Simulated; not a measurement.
# Ga_i (6-fold void) (+1) in a 72-atom cell of AlGaN2 (P3m1), part 2 of 2

Wanted: the geometry of Ga_i (6-fold void) at charge +1 in AlGaN2 (P3m1), and the states that it brings. We take a cell of 72 host atoms with 1 Ga put in.

Plane-wave PAW DFT, PBEsol; relaxation and single points of a defect supercell at fixed charge in a uniform background.

So far: Starting point; Relaxation, PBEsol.

**3. Levels and charges at this geometry**

Level of this step: plane-wave PAW DFT, PBEsol; single point of a charged defect supercell on the structure relaxed with PBEsol.

The relaxed structure is kept and the sampling changed to a 2×2×2 shifted mesh. This run also reports how far each state near the gap is spread.

The sampling is now a 2×2×2 shifted mesh.

qp1.point/input.yaml

```yaml
crystal:
  checkpoint: "../qp1.relax.run"
  host: checkpoint
total_charge: 1
basis:
  ecutwfc: 420
  xc_grid: 2
hamiltonian:
  xc: pbesol
kpoints:
  mp_grid: { grid: [2, 2, 2], shift: [0.5, 0.5, 0.5] }
scf:
  occupations: { method: fermi_dirac, width: 0.01 }
  max_iter: 60
output:
  forces: true
  eigenvalues: true
  charged_corrections:
    epsilon: [5.11, 5.11, 5.28]
    static_epsilon: [9.11, 9.11, 10.27]
    defect_position: [0.209209, 0.271271, 0.152244]
  eigenstates: { localisation: true }
  populations: true
  band_densities: [{ bands: [v1, v1] }, { bands: [c1, c1] }]
  write_density: true
  write_potential: true
  volumetric_format: npy
  elf: true
checkpoint:
  read: "../qp1.relax.run"
  write: "../qp1.point.run"
  compress: false
  write_wavefunctions: false
  write_every: 100000
```

Launch:

```sh
$ dft run input.yaml --threads 4 --pin off --max-ram 7536MiB --backend cpu --events-out ev --progress --plain --runs-dir out
```

Numbers of over 12 decimals in the logs are rounded to 6 here.

Log:

```text
[...]
crystal.checkpoint: the structure is that of <dir>, a `relax` run, at its step 17: its result, under pbesol at a charge of 1 e; 73 atoms read, 0 with a starting moment; crystal.structure_sha256 for this input is
[...]
Crystal: 73 atoms, lattice volume = 786.622 Å³
Basis set: ecut = 420 eV, 15335 PW (Γ), exchange–correlation on 128×128×144 points (8 copies of the dense FFT grid, shifted against one another)
Bands: 313, of which v1, the nominal top of the filled ones, is band 240 counted from 1 (239 counted from 0)
Symmetry: 1 space group operations
[...]
k-points: 4 of 8 (time reversal used)
[...]
Stability of the state it starts from, as read at its close in the unpolarized treatment: not read negative (Ritz values of 1 − χ₀K, real part plus size of imaginary part, from 1.1 to 1.4, by its mixing steps under no symmetry)
[...]
iter 1 solved again at ethr=6.02e-6 eV; its pass at ethr=3.10e-3 eV (dr2=2.89e-2 eV) is discarded
[...]
SCF iter   7: F=-94264.615664 eV  HF=-94264.615664 eV  |F-HF|=1.02e-7  |Δ(HF+E_count)|=   1.19e-8  Δρ=2.68e-6  dr2=4.44e-8  ethr=2.08e-11  ⟨swp⟩=12.2  Hψ=8632  notcnv=0
SCF 1 converged in 7 iterations: F = -94264.615664 eV  dr2 = 4.44e-8
[...]
SCF converged after 7 iterations
Free energy (F): -94264.615664 eV
[...]
Internal energy: -94264.615664 eV  (E = F + TS)
E sigma→0 (E₀):  -94264.615664 eV
Fermi energy:    11.408377 eV
[...]
--- Forces (eV/Å), atoms counted from 1 ---
  atom   1  Al     0.02530716    -0.02131722     0.01932130
  atom   2  Ga     0.00685094    -0.01359064     0.00318243
  atom   3  N     -0.06796975     0.03051126    -0.01900551
  [... 1 atom left out ...]
  atom   5  Al     0.04224487    -0.01495824     0.00120665
  [... 4 atoms left out ...]
  atom  10  Ga     0.01359485     0.03817409     0.05320287
  atom  11  N     -0.04504742     0.00614910    -0.09265143
  [... 24 atoms left out ...]
  atom  36  N      0.00535150    -0.02439358     0.02451073
  atom  37  Al     0.01479781    -0.02287517     0.01749306
  [... 12 atoms left out ...]
  atom  50  Ga    -0.00644347    -0.03905158     0.01737813
  atom  51  N     -0.00859571     0.07365138     0.01412508
  [... 21 atoms left out ...]
  atom  73  Ga     0.00602514    -0.06453770    -0.01560029
  max |Σ_I F_I| component: 1.17e-4 eV/Å
[...]
F Makov-Payne    = n/a  (the rows are of the electrons' constant alone; dft place-levels tells what screens the charge)
[...]
--- Band table (eV) ---
[...]
[... further k-points left out ...]
--- Löwdin populations: 73 sites ---
  site symbol       q [e]
     0     Al      1.8885
     1     Ga     12.2605
     2      N      5.8558
  [... 1 atom left out ...]
     4     Al      1.8894
  [... 4 atoms left out ...]
     9     Ga     12.3659
    10      N      5.9083
  [... 24 atoms left out ...]
    35      N      5.7874
    36     Al      1.8772
  [... 12 atoms left out ...]
    49     Ga     12.2605
    50      N      5.8571
  [... 21 atoms left out ...]
    72     Ga     12.6763
  spilling = 0.003943 (of n_electrons = 480.000000)
--- Band densities, each state counted as filled ---
  window                                       electrons  max residual (eV)  cut levels
  bands: [v1, v1]                               2.000000             2.6e-9           0
  bands: [c1, c1]                               2.000000             2.9e-4           0
```

Elapsed: 98 s, on 4 threads of Arm Neoverse V1, shared host; peak memory 4.4 GiB; 6.3 min of CPU time.

Under PBEsol at a 2×2×2 shifted mesh the largest force component on this structure is 0.09 eV/Å.

States next to the filling edge at the first k-point, on the run's own zero (eigenstates.tsv). The participation number counts the atoms that a state is spread over, of 73; bands count from 0.

```
spin  band  energy (eV)  occupation  participation  largest share on  share
both   234        8.175        2.00           37.3               N64   0.06
both   235        8.231        2.00           37.5               N40   0.06
both   236        8.266        2.00           39.5               N16   0.05
both   237        8.367        2.00           34.2               N40   0.06
both   238        8.454        2.00           41.8               N12   0.04
both   239       10.514        2.00            9.0              Ga73   0.23
both   240       12.525        0.00           25.8              Ga10   0.10
both   241       12.879        0.00           28.0              Ga73   0.12
both   242       13.012        0.00           62.1              Ga73   0.03
both   243       13.439        0.00           55.3              Ga50   0.04
both   244       13.481        0.00           57.6              Al37   0.03
```

Under PBEsol at the first k-point of a 2×2×2 shifted mesh, the highest filled state is spread over 9 of 73 atoms, and the lowest empty one, 2.01 eV above it, is spread over 26 of 73 atoms.

Löwdin populations of the atoms near the centre, and their excess over far atoms of the same element, which can also hold differences between inequivalent host sites (the log counts sites from 0):

```
atom  distance from the centre (Å)  electrons  excess
Ga73                          0.72     12.676   0.421
  N3                          1.81      5.856  -0.006
 Ga2                          1.98     12.261   0.006
 N11                          2.18      5.908   0.047
Al37                          2.19      1.877  -0.015
 N36                          2.20      5.787  -0.074
Ga10                          2.21     12.366   0.111
 N51                          2.75      5.857  -0.004
```

Smooth density of the highest filled band in the bc plane at fractional x = 0.209, through the centre, with atoms of Ga and N within 0.45 Å of it.

Ten even steps from '_' (0.00 Å⁻³) to '@' (0.31 Å⁻³), each cell a mean:
```
____________________..##==__________________________
____________________..--::__________________________
____________________________________________________
____________________________________________________
____________________________________________________
____________________________________________________
____________________________________________________
____________________________________________________
____________________________________________________
____________________________________________________
____________________________________________________
____________________________________________________
____________________________________________________
____________________________________________________
____________________________________________________
______________________..____________________________
____________________..::____________________________
________________......______________________________
____________..--====--..____________________________
__________..::--====--..____________________________
____________..::::....______________________________
____..--..____________..____________________________
______::..__________++@@==__________________________
____________________==@@::__________________________
```
Columns run along b (9.4 Å), rows up along c (10.2 Å). Atoms in or near the plane, at fractional coordinates: Ga at (0.11, 0.26), N at (0.12, 0.05), Ga at (0.10, 0.75), N at (0.10, 0.56), Ga at (0.43, 0.31), N at (0.44, 0.00), Ga at (0.45, 0.75), N at (0.44, 0.55), Ga at (0.77, 0.25), N at (0.78, 0.06), Ga at (0.78, 0.75), N at (0.78, 0.56).

Smooth density of the lowest empty band in the bc plane at fractional x = 0.209, through the centre, with atoms of Ga and N within 0.45 Å of it.

Ten even steps from '_' (-2.53 × 1e-2 Å⁻³) to '@' (7.48 × 1e-2 Å⁻³), each cell a mean:
```
::::::::::::::::::::==##==::::::::::::::::::::::::--
::::::::::::::::::::--==--::::::::::::::::::::::::::
::::::::::::::::::::::--::::::::::::::::::::::::::::
::::::::::::::::::::::::::::::::::::::::::::::::::::
::::::::::::::::::::::::::::::::::::::::::::::::::::
::::::::::::::::::::::::::::::::::::::::..::::::::::
::::::::::::::::::--::::::--::::::::::::::::::::::::
::::::::::::::::::::::::::::::::::::::::::::::::::::
::::::::::::::::::::::::::::::::::::::::::::::::::::
::::----::::::::::::------::::::::::::------::::::::
::::----::::::::::::--====::::::::::::--==--::::::::
::::::::::::::::::::------::::::::::::::--::::::::::
::::::::::::::::::::::::::::::::::::::::::::::::::::
::::::::::::::::::::::----::::::::::::::::::::::::::
::::::::::::::::::::--------::::::::::::::::::::::::
::::::::::::::::::::--::----::::::::::::::::::::::::
::::::::--::::::::--::__----::::::::::::::::::::::::
::--..::------::--++++++++==--::::::::::::::::::::::
--------====--::--++%%%%##++--::::::::::::::::::::::
------------------==****++==----::::::::::::::::::::
::::----::::----::----------::::::::::::::::::::::::
::--##@@++::::::::::::::::::::::::::::------::::::::
::--**@@**::::::::::--++++--::::::::::------::::::::
::::------::::::::::--****--::::::::::::--::::::::::
```
Columns run along b (9.4 Å), rows up along c (10.2 Å). Atoms in or near the plane, at fractional coordinates: Ga at (0.11, 0.26), N at (0.12, 0.05), Ga at (0.10, 0.75), N at (0.10, 0.56), Ga at (0.43, 0.31), N at (0.44, 0.00), Ga at (0.45, 0.75), N at (0.44, 0.55), Ga at (0.77, 0.25), N at (0.78, 0.06), Ga at (0.78, 0.75), N at (0.78, 0.56).

Electrostatic potential energy in the bc plane at fractional x = 0.209, through the centre, with atoms of Ga and N within 0.45 Å of it. With pseudopotentials it is smooth inside the atoms' cores, unlike the true potential.

Ten even steps from '_' (-38 eV) to '@' (12 eV), each cell a mean:
```
@@@@@@@@@@@@@@@@@@%%--__::%%@@%%%%@@@@@@@@@@@@%%%%%%
@@@@@@@@@@@@@@@@@@@@@@%%%%@@@@@@@@@@@@@@@@@@@@@@@@@@
@@@@@@@@@@@@@@@@@@@@@@@@@@@@@@@@@@@@@@@@@@@@@@@@@@@@
@@%%##%%%%@@@@@@@@@@%%####%%@@@@@@@@@@%%##%%@@@@@@@@
%%++++++**%%@@@@@@##++++++**%%@@@@@@##++++++##@@@@@@
**++++++++##@@@@@@**++++++++%%@@@@%%++++++++**%%@@@@
**++++++++##@@@@@@**++++++++%%@@@@%%++++++++**%%@@@@
%%**++++##@@@@@@@@%%**++**##@@@@@@@@##**++**%%@@@@@@
@@%%##%%@@@@@@@@@@@@%%%%%%@@@@@@@@@@@@%%##%%@@@@@@@@
@@++..::##@@@@@@@@@@==..--%%@@@@@@@@%%::..==@@@@@@@@
%%::____++@@@@@@@@%%..____##@@@@@@@@**____::%%@@@@@@
@@**--==%%@@%%%%@@%%++::==%%@@%%%%@@%%==::**%%%%%%%%
@@@@@@@@@@@@@@@@@@@@@@%%@@@@@@%%%%@@@@@@@@@@@@%%%%%%
@@@@@@@@@@@@@@@@@@@@@@%%@@@@@@@@@@@@@@@@@@@@@@@@@@@@
@@@@@@@@@@@@@@@@@@%%**++**%%@@@@@@@@@@@@@@@@@@@@@@@@
@@##****%%@@@@@@%%**==++==**%%@@@@@@@@%%##%%@@@@@@@@
##++++++++%%@@@@%%++++++++++%%@@@@%%**++++++%%@@@@@@
**++++++++##@@@@%%**++++++##@@@@@@##++++++++**@@@@@@
##++++++++%%@@%%%%%%####%%@@@@@@@@%%++++++++##@@@@@@
@@######%%%%##**++**%%@@@@@@@@@@@@@@##**++**%%@@@@@@
@@@@%%%%@@%%**++++++%%@@@@@@@@@@@@@@@@%%##%%@@@@@@@@
@@##--::++%%##++++**%%@@@@@@@@@@@@@@%%::..++@@@@@@@@
@@++____::%%%%######++--++@@@@@@@@@@**____::%%@@@@@@
@@##--::++@@@@%%%%##..____##@@%%%%@@%%==::**@@%%%%%%
```
Columns run along b (9.4 Å; values clipped at the 3rd and 97th percentile), rows up along c (10.2 Å). Atoms in or near the plane, at fractional coordinates: Ga at (0.11, 0.26), N at (0.12, 0.05), Ga at (0.10, 0.75), N at (0.10, 0.56), Ga at (0.43, 0.31), N at (0.44, 0.00), Ga at (0.45, 0.75), N at (0.44, 0.55), Ga at (0.77, 0.25), N at (0.78, 0.06), Ga at (0.78, 0.75), N at (0.78, 0.56).

From the caveats of place-levels on the PBEsol run of this state at a 2×2×2 shifted mesh, each cut to its opening words:

- charge +1: it parts from the run at its places by a charge that spreads by about 2.5 Å along one vector (1.4 Å or more is wide), by its potential at epsilon [5.11, 5.11, [...]

**4. Outcome**

- charge: +1
- total moment: none, the run has no spin polarisation
- energy gained in the first finished relaxation of this state as set up: 12.14 eV, from the start as set up
- largest displacement from the places given at the start: 0.71 Å
- neighbours of Ga73: N 1.90, N 2.14, N 2.15, Ga 2.26, Al 2.43, Al 2.43 Å
- highest filled state at the first k-point: spread over 9 of 73 atoms
- lowest empty state at the first k-point: 2.01 eV above it, spread over 26 of 73 atoms

**Reading.** At charge +1 the cell relaxes by 12.14 eV from its start (a figure that depends in part on that start) in its first finished relaxation; after the last one (PBEsol) atoms stand up to 0.71 Å from the places given at the start; at the first k-point the highest filled state is spread over 9 of 73 atoms and the lowest empty one lies 2.01 eV above it. place-levels (PBEsol) holds charge +1 at 0 μB, and puts (+2/+1) at 1.41 eV and (+1/0) at 3.26 eV above the valence top, with a gap of 2.82 eV. The energy fell by 12.136 eV from the randomly displaced start; against the sites as typed, Ga73 ends farthest off, by 0.71 Å, once the mean shift is taken out. Ga73 ends 0.72 Å from where it was put, so the defect's name tells the start alone. Against a neutral run at the same places, place-levels reads the difference in charge as wide (2.48 Å where it is widest against the cell, wide from 1.42 Å); the carrier so read can be that of either run. Keep in mind: PBEsol makes the gap too small and tends to spread out bound carriers.

[Logs are printed without paths, hosts, clocks, repeated set-up lines and the standing remarks that a program may print on its own settings, such as how far it seeks lower states.]

[Hosts, paths, dates, database ids (printed as entryN), source tags and the programs' standing remarks are cut or masked in the printed files.]

[A defect's name tells the site on which it was built; relaxed atoms can leave that site.]

[For some hosts the program warned that the k-mesh of the response run may be too coarse for force constants and the static dielectric constant; such warnings are not shown here.]
